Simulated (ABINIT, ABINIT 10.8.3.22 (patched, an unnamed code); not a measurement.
# Converging GW for Na2H6Pt (Fm-3m) in ABINIT

What does each rung of G0W0 on Na2H6Pt (Fm-3m) cost, and what does it buy?

Method: LDA and many-body steps on it, plane waves, in ABINIT 10.8.3.22 (patched build).

### Step 1. The structure

The structure is cubic, space group Fm-3m (No. 225). Conventional cell: a = 7.259 Å, b = 7.259 Å, c = 7.259 Å, α = 90.00°, β = 90.00°, γ = 90.00°. Nearest to Na lie 12 H at 2.57 Å. Nearest to H lie 1 Pt at 1.64 Å and 4 H at 2.32 Å and 4 Na at 2.57 Å. Nearest to Pt lie 6 H at 1.64 Å. Farther neighbours are not listed.

The cell and positions are those that the Materials Project relaxed with its own functionals (PBE, PBE+U or r2SCAN), kept fixed. Spin-orbit coupling is left out unless a step names it.

### Step 2. Empty states on the mesh, 2×2×2 mesh, 192 bands

This step: ABINIT 10.8.3.22 (patched build); DFT, LDA, plane waves, norm-conserving pseudopotentials.

The sums over transitions need many empty states on a uniform mesh; this step solves for them.

File run.abi:

```
acell 3*1.0 Angstrom
rprim 
  0.000000000000 3.629315950000 3.629315950000
  3.629315950000 0.000000000000 3.629315950000
  3.629315950000 3.629315950000 0.000000000000
ntypat 3
znucl 11 1 78
natom 9
typat 1 1 2 2 2 2 2 2 3
xred 
  0.750000000000 0.750000000000 0.750000000000
  0.250000000000 0.250000000000 0.250000000000
  0.774464350000 0.774464350000 0.225535650000
  0.225535650000 0.774464350000 0.225535650000
  0.774464350000 0.225535650000 0.225535650000
  0.225535650000 0.225535650000 0.774464350000
  0.774464350000 0.225535650000 0.774464350000
  0.225535650000 0.774464350000 0.774464350000
  0.000000000000 0.000000000000 0.000000000000
pp_dirpath "pseudos"
pseudos "Na.upf, H.upf, Pt.upf"
ecut 38
ngkpt 2 2 2
nshiftk 1
shiftk 0 0 0
kptopt 1
chksymbreak 0
iscf -2
irdden 1
istwfk *1
nband 192
nbdbuf 16
tolwfr 1e-09
nstep 60
prtvol 0
indata_prefix "in"
outdata_prefix "out"
tmpdata_prefix "tmp"
```

Launch:

```sh
$ abinit run.abi > log
```

Numbers of over 12 decimals in the logs are rounded to 6 here.

The log of the run:

```text
.Version 10.8.3.22 of ABINIT. v10.8.2 released Aug 2026.

 Symmetries : space group Fm -3 m (#225); Bravais cF (face-center cubic)
[... echo of the input left out ...]
== DATASET  1 ==================================================================
-   mpi_nproc: 1, omp_nthreads: -1 (-1 if OMP is not activated)

--- !DatasetInfo
iteration_state: {dtset: 1, }
dimensions: {natom: 9, nkpt: 3, mband: 192, nsppol: 1, nspinor: 1, nspden: 1, mpw: 7239, }
cutoff_energies: {ecut:  38.0, pawecutdg:  -1.0, }
[...]
2.82422    2.82422    2.83286    2.84716    2.84716    2.85753    2.85753    2.85753
   2.86428    2.86428    2.86428    3.04082    3.04408    3.09197    3.09518    3.09763
 prteigrs : prtvol=0 or 1, do not print more k-points.

== END DATASET(S) ==============================================================
================================================================================

 -outvars: echo values of variables after computation  --------
            nband         192
             nkpt           3
          spgroup         225
 [... the other variables as echoed above ...]

 Calculation completed.
```

Elapsed: 2.8 min, on 1 MPI rank of Arm Neoverse V2, shared host; peak memory 0.15 GiB.

This step gave:

```yaml
gap: 3.341 eV
k_of_the_valence_top: 0.5, 0, 0
k_of_the_conduction_bottom: 0.5, 0.5, 0
least_direct_gap: 4.115 eV
k_points_computed: 3
lowest_point_of_the_top_converged_band_above_the_valence_top: 75.9247 eV
```

On this mesh the gap is 3.341 eV.

The density comes from a self-consistent run that is not shown.

### Step 3. Screening, 2×2×2 mesh, 40 bands, screening to 62.6 eV

The RPA dielectric matrix is built and inverted for each q.

This step: RPA screening on LDA, plane waves, norm-conserving pseudopotentials.

run.abi, as its differences from that of step 2:

```diff
@@ -27,10 +27,11 @@
 chksymbreak 0
-iscf -2
-irdden 1
 istwfk *1
-nband 192
-nbdbuf 16
-tolwfr 1e-09
-nstep 60
-prtvol 0
+occopt 1
+irdwfk 1
+optdriver 3
+nband 40
+ecuteps 2.3
+inclvkb 2
+awtr 1
+symchi 1
 indata_prefix "in"
```

Launch:

```sh
$ abinit run.abi > log
```

The log of the run:

```text
.Version 10.8.3.22 of ABINIT. v10.8.2 released Aug 2026.

 Symmetries : space group Fm -3 m (#225); Bravais cF (face-center cubic)
[... echo of the input left out ...]
== DATASET  1 ==================================================================
-   mpi_nproc: 1, omp_nthreads: -1 (-1 if OMP is not activated)

--- !DatasetInfo
iteration_state: {dtset: 1, }
dimensions: {natom: 9, nkpt: 3, mband: 40, nsppol: 1, nspinor: 1, nspden: 1, mpw: 7239, }
cutoff_energies: {ecut:  38.0, pawecutdg:  -1.0, }
electrons: {nelect:   4.20000000E+01, charge:   0.00000000E+00, occopt:   1.00000000E+00, tsmear:   1.00000000E-02, }

 SCREENING: Calculation of the susceptibility and dielectric matrices

 Based on a program developped by R.W. Godby, V. Olevano, G. Onida, and L. Reining.
 Incorporated in ABINIT by V. Olevano, G.-M. Rignanese, and M. Torrent.
.Using double precision arithmetic ; gwpc =  8

[... cell and pseudopotentials left out ...]
--------------------------------------------------------------------------------

 ==== K-mesh for the wavefunctions ====
 Number of points in the irreducible wedge :     3
[... list of points left out ...]
 Together with 48 symmetry operations and time-reversal symmetry
 yields     8 points in the full Brillouin Zone.

 ==== Q-mesh for the screening function ====
 Number of points in the irreducible wedge :     3
[... list of points left out ...]
 Together with 48 symmetry operations and time-reversal symmetry
 yields     8 points in the full Brillouin Zone.

 setmesh: FFT mesh size selected  =    36x   36x   36
          total number of points  =        46656

 vcoul_init : cutoff-mode = AUXILIARY_FUNCTION
 q-points for optical limit:   1
     1)      0.000010    0.000020    0.000030

- screening: taking advantage of time-reversal symmetry
- Maximum band index for partially occupied states nbvw = 21
- Remaining bands to be divided among processors   nbcw = 19
- Number of bands treated by each node ~19

 Number of electrons calculated from density =   42.0000; Expected =   42.0000
 average of density, n =  0.065095
 r_s =    1.5421
 omega_plasma =   24.6110 [eV]

 calculating chi0 at frequencies [eV] :
  1    0.000000E+00    0.000000E+00
  2    0.000000E+00    2.461103E+01

--------------------------------------------------------------------------------
  q-point number  1        q = ( 0.000000, 0.000000, 0.000000) [r.l.u.]
--------------------------------------------------------------------------------
[... chi0 elements left out ...]
 For q-point:  0.000010 0.000020 0.000030
  dielectric constant =   4.0823
  dielectric constant without local fields =   4.9865

  Average fulfillment of the sum rule on Im[epsilon] for q-point    1 :     19.37  [%]
[... wings left out ...]
  q-point number  2        q = ( 0.500000, 0.000000, 0.000000) [r.l.u.]
--------------------------------------------------------------------------------
[... chi0 elements left out ...]
  Average fulfillment of the sum rule on Im[epsilon] for q-point    2 :     27.33  [%]

 [... 1 further q-points ...]
```

It took 9.4 s on 1 MPI rank; peak memory 0.33 GiB.

This step gave:

```
ε∞ with local fields, on this mesh, along the program's q direction : 4.082
the same without local fields                                       : 4.987
plasma frequency                                                    : 24.61 eV
plane waves in the screening matrix                                 : 113
```

Local fields lower ε∞ by 18 %. On a Γ-centred mesh this coarse the value itself is usually too large, while a short band sum pulls it down.

### Step 4. 40 bands, 62.6 eV

The self-energy is evaluated for the states that the input lists, and the levels follow from it, in one-shot runs by the linearised quasiparticle equation.

This step: G0W0 on LDA, plane waves, norm-conserving pseudopotentials.

run.abi, as its differences from that of step 3:

```diff
@@ -30,8 +30,19 @@
 irdwfk 1
-optdriver 3
+optdriver 4
 nband 40
+gwcalctyp 0
+ecutsigx 38
+symsigma 1
+nkptgw 3
+kptgw 
+  0.5000000000 0.0000000000 0.0000000000
+  0.5000000000 0.5000000000 0.0000000000
+  0.0000000000 0.0000000000 0.0000000000
+bdgw 
+  20 23
+  20 23
+  19 24
 ecuteps 2.3
-inclvkb 2
-awtr 1
-symchi 1
+irdscr 1
+ppmodel 1
 indata_prefix "in"
```

Launch:

```sh
$ abinit run.abi > log
```

The log of the run:

```text
.Version 10.8.3.22 of ABINIT. v10.8.2 released Aug 2026.

 Symmetries : space group Fm -3 m (#225); Bravais cF (face-center cubic)
[... echo of the input left out ...]
== DATASET  1 ==================================================================
-   mpi_nproc: 1, omp_nthreads: -1 (-1 if OMP is not activated)

--- !DatasetInfo
iteration_state: {dtset: 1, }
dimensions: {natom: 9, nkpt: 3, mband: 40, nsppol: 1, nspinor: 1, nspden: 1, mpw: 7239, }
cutoff_energies: {ecut:  38.0, pawecutdg:  -1.0, }
electrons: {nelect:   4.20000000E+01, charge:   0.00000000E+00, occopt:   1.00000000E+00, tsmear:   1.00000000E-02, }

 SIGMA: Calculation of the GW corrections

 Based on a program developped by R.W. Godby, V. Olevano, G. Onida, and L. Reining.
 Incorporated in ABINIT by V. Olevano, G.-M. Rignanese, and M. Torrent.
.Using double precision arithmetic ; gwpc =  8

[... cell and pseudopotentials left out ...]
--------------------------------------------------------------------------------

 ==== K-mesh for the wavefunctions ====
 Number of points in the irreducible wedge :     3
[... list of points left out ...]
 Together with 48 symmetry operations and time-reversal symmetry
 yields     8 points in the full Brillouin Zone.

 ==== Q-mesh for screening function ====
 Number of points in the irreducible wedge :     3
[... list of points left out ...]
 Together with 48 symmetry operations and time-reversal symmetry
 yields     8 points in the full Brillouin Zone.

 vcoul_init : cutoff-mode = AUXILIARY_FUNCTION
 q-points for optical limit:   1
     1)      0.000010    0.000020    0.000030
 setmesh: FFT mesh size selected  =    54x   54x   54
          total number of points  =       157464

 Number of electrons calculated from density =   42.0000; Expected =   42.0000
 average of density, n =  0.065095
 r_s =    1.5421
 omega_plasma =   24.6110 [eV]

 === KS Band Gaps ===
  >>>> For spin  1
   Minimum direct gap =   4.1149 [eV], located at k-point      :   0.5000  0.5000  0.0000
   Fundamental gap    =   3.3410 [eV], Top of valence bands at :   0.5000  0.0000  0.0000
                                       Bottom of conduction at :   0.5000  0.5000  0.0000
 SIGMA fundamental parameters:
 PLASMON POLE MODEL  1
 number of plane-waves for SigmaX                 7239
 number of plane-waves for SigmaC and W            113
 number of plane-waves for wavefunctions          7239
 number of bands                                    40
 number of independent spin polarizations            1
 number of spinorial components                      1
 number of k-points in IBZ                           3
 number of q-points in IBZ                           3
 number of symmetry operations                      48
 number of k-points in BZ                            8
 number of q-points in BZ                            8
 number of frequencies for dSigma/dE                 9
 frequency step for dSigma/dE [eV]                0.25
 number of omega for Sigma on real axis              0
 max omega for Sigma on real axis  [eV]           0.00
 zcut for avoiding poles [eV]                     0.10

 EPSILON^-1 parameters (SCR file):
 dimension of the eps^-1 matrix on file            113
 dimension of the eps^-1 matrix used               113
 number of plane-waves for wavefunctions          7239
 number of bands                                    40
 number of q-points in IBZ                           3
 number of frequencies                               2
 number of real frequencies                          1
 number of imag frequencies                          1

 matrix elements of self-energy operator (all in [eV])

 Perturbative Calculation

--- !SelfEnergy_ee
iteration_state: {dtset: 1, }
kpoint     : [   0.500,    0.000,    0.000, ]
spin       : 1
KS_gap     :    5.659
QP_gap     :    8.038
Delta_QP_KS:    2.379
data: !SigmaeeData |
     Band     E0 <VxcDFT>   SigX SigC(E0)      Z dSigC/dE  Sig(E)    E-E0       E
       20   0.268 -12.043 -14.985   2.529   0.816  -0.226 -12.380  -0.337  -0.069
       21   0.268 -12.043 -14.985   2.529   0.816  -0.226 -12.380  -0.337  -0.069
       22   5.927 -13.071  -8.494  -2.144   0.839  -0.191 -11.029   2.042   7.969
       23   5.927 -13.071  -8.494  -2.144   0.839  -0.191 -11.029   2.042   7.969

--- !SelfEnergy_ee
iteration_state: {dtset: 1, }
kpoint     : [   0.500,    0.500,    0.000, ]
spin       : 1
KS_gap     :    4.115
QP_gap     :    6.307
Delta_QP_KS:    2.192
data: !SigmaeeData |
     Band     E0 <VxcDFT>   SigX SigC(E0)      Z dSigC/dE  Sig(E)    E-E0       E
       20  -0.506 -11.507 -14.575   2.517   0.806  -0.241 -11.951  -0.445  -0.950
       21  -0.506 -11.507 -14.575   2.517   0.806  -0.241 -11.951  -0.445  -0.950
[...]
--- !SelfEnergy_ee
iteration_state: {dtset: 1, }
kpoint     : [   0.000,    0.000,    0.000, ]
spin       : 1
KS_gap     :    5.839
QP_gap     :    8.212
Delta_QP_KS:    2.372
data: !SigmaeeData |
     Band     E0 <VxcDFT>   SigX SigC(E0)      Z dSigC/dE  Sig(E)    E-E0       E
[...]
22   5.910  -9.452  -4.524  -2.570   0.848  -0.179  -7.452   1.999   7.909
       23   7.578 -14.647  -9.643  -2.276   0.817  -0.224 -12.419   2.228   9.807
       24   7.578 -14.647  -9.643  -2.276   0.817  -0.224 -12.419   2.228   9.807

 New Fermi energy :        9.715623E-02 Ha ,    2.643756E+00 eV

 === QP Band Gaps ===
  >>>> For spin  1
   Minimum direct gap =   6.3072 [eV], located at k-point      :   0.5000  0.5000  0.0000
   Fundamental gap    =   5.4259 [eV], Top of valence bands at :   0.5000  0.0000  0.0000
                                       Bottom of conduction at :   0.5000  0.5000  0.0000

== END DATASET(S) ==============================================================
================================================================================

 -outvars: echo values of variables after computation  --------
           etotal      0.0000000000E+00
            nband          40
             nkpt           3
          spgroup         225
 [... the other variables as echoed above ...]

 Calculation completed.
```

It took 6.6 s on 1 MPI rank; peak memory 0.33 GiB.

Numbers from this step:

```yaml
g0w0_gap_on_the_points_computed: 5.426 eV
starting_gap_on_the_mesh: 3.341 eV
k_of_the_valence_top: 0.5, 0, 0
k_of_the_conduction_bottom: 0.5, 0.5, 0
z_at_the_valence_top: 0.816
z_at_the_conduction_bottom: 0.835
least_direct_g0w0_gap_on_the_computed_points: 6.307 eV
```

The gap on the mesh goes from 3.34 eV to 5.43 eV, a correction of +2.08 eV.

### Step 5. Screening, 2×2×2 mesh, 84 bands, screening to 114.3 eV

This step: RPA screening on LDA, plane waves, norm-conserving pseudopotentials.

run.abi, as its differences from that of step 4:

```diff
@@ -30,19 +30,8 @@
 irdwfk 1
-optdriver 4
-nband 40
-gwcalctyp 0
-ecutsigx 38
-symsigma 1
-nkptgw 3
-kptgw 
-  0.5000000000 0.0000000000 0.0000000000
-  0.5000000000 0.5000000000 0.0000000000
-  0.0000000000 0.0000000000 0.0000000000
-bdgw 
-  20 23
-  20 23
-  19 24
-ecuteps 2.3
-irdscr 1
-ppmodel 1
+optdriver 3
+nband 84
+ecuteps 4.2
+inclvkb 2
+awtr 1
+symchi 1
 indata_prefix "in"
```

Launch:

```sh
$ abinit run.abi > log
```

The log of the run:

```text
.Version 10.8.3.22 of ABINIT. v10.8.2 released Aug 2026.

 Symmetries : space group Fm -3 m (#225); Bravais cF (face-center cubic)
[... echo of the input left out ...]
== DATASET  1 ==================================================================
-   mpi_nproc: 1, omp_nthreads: -1 (-1 if OMP is not activated)

--- !DatasetInfo
iteration_state: {dtset: 1, }
dimensions: {natom: 9, nkpt: 3, mband: 84, nsppol: 1, nspinor: 1, nspden: 1, mpw: 7239, }
cutoff_energies: {ecut:  38.0, pawecutdg:  -1.0, }
electrons: {nelect:   4.20000000E+01, charge:   0.00000000E+00, occopt:   1.00000000E+00, tsmear:   1.00000000E-02, }

 SCREENING: Calculation of the susceptibility and dielectric matrices

 Based on a program developped by R.W. Godby, V. Olevano, G. Onida, and L. Reining.
 Incorporated in ABINIT by V. Olevano, G.-M. Rignanese, and M. Torrent.
.Using double precision arithmetic ; gwpc =  8

[... cell and pseudopotentials left out ...]
--------------------------------------------------------------------------------

 ==== K-mesh for the wavefunctions ====
 Number of points in the irreducible wedge :     3
[... list of points left out ...]
 Together with 48 symmetry operations and time-reversal symmetry
 yields     8 points in the full Brillouin Zone.

 ==== Q-mesh for the screening function ====
 Number of points in the irreducible wedge :     3
[... list of points left out ...]
 Together with 48 symmetry operations and time-reversal symmetry
 yields     8 points in the full Brillouin Zone.

 setmesh: FFT mesh size selected  =    36x   36x   36
          total number of points  =        46656

 vcoul_init : cutoff-mode = AUXILIARY_FUNCTION
 q-points for optical limit:   1
     1)      0.000010    0.000020    0.000030

- screening: taking advantage of time-reversal symmetry
- Maximum band index for partially occupied states nbvw = 21
- Remaining bands to be divided among processors   nbcw = 63
- Number of bands treated by each node ~63

 Number of electrons calculated from density =   42.0000; Expected =   42.0000
 average of density, n =  0.065095
 r_s =    1.5421
 omega_plasma =   24.6110 [eV]

 calculating chi0 at frequencies [eV] :
  1    0.000000E+00    0.000000E+00
  2    0.000000E+00    2.461103E+01

--------------------------------------------------------------------------------
  q-point number  1        q = ( 0.000000, 0.000000, 0.000000) [r.l.u.]
--------------------------------------------------------------------------------
[... chi0 elements left out ...]
 For q-point:  0.000010 0.000020 0.000030
  dielectric constant =   4.1050
  dielectric constant without local fields =   5.0990

  Average fulfillment of the sum rule on Im[epsilon] for q-point    1 :     42.85  [%]
[... wings left out ...]
  q-point number  2        q = ( 0.500000, 0.000000, 0.000000) [r.l.u.]
--------------------------------------------------------------------------------
[... chi0 elements left out ...]
  Average fulfillment of the sum rule on Im[epsilon] for q-point    2 :     49.60  [%]

 [... 1 further q-points ...]
```

Run time: 31 s. Hardware: 1 MPI rank; peak memory 0.41 GiB.

This step gave:

* ε∞ with local fields, on this mesh, along the program's q direction: 4.105
* the same without local fields: 5.099
* plasma frequency: 24.61 eV
* plane waves in the screening matrix: 283

[end of part 1 of 2]

[Paths, hosts, dates, memory and timing lines, banners, echoed tables and standing remarks are left out of the program output.]

[Logs are printed without paths, hosts, clocks, repeated set-up lines and the standing remarks that a program may print on its own settings, such as how far it seeks lower states.]

[Runs of the session that timed out or met a known fault of the program may be left out.]

[Hosts, paths, dates, database ids (printed as entryN), source tags and the programs' standing remarks are cut or masked in the printed files.]

[G0W0 gaps are taken among the corrected bands and points alone; a level outside them can change the order at an edge.]

[Where the unnamed code stands beside ABINIT at settings called matched, ABINIT's density can come from a denser mesh and the files from another edition; pairs whose starting gaps differed by over 0.03 eV were left out, so agreement reads better than it is.]
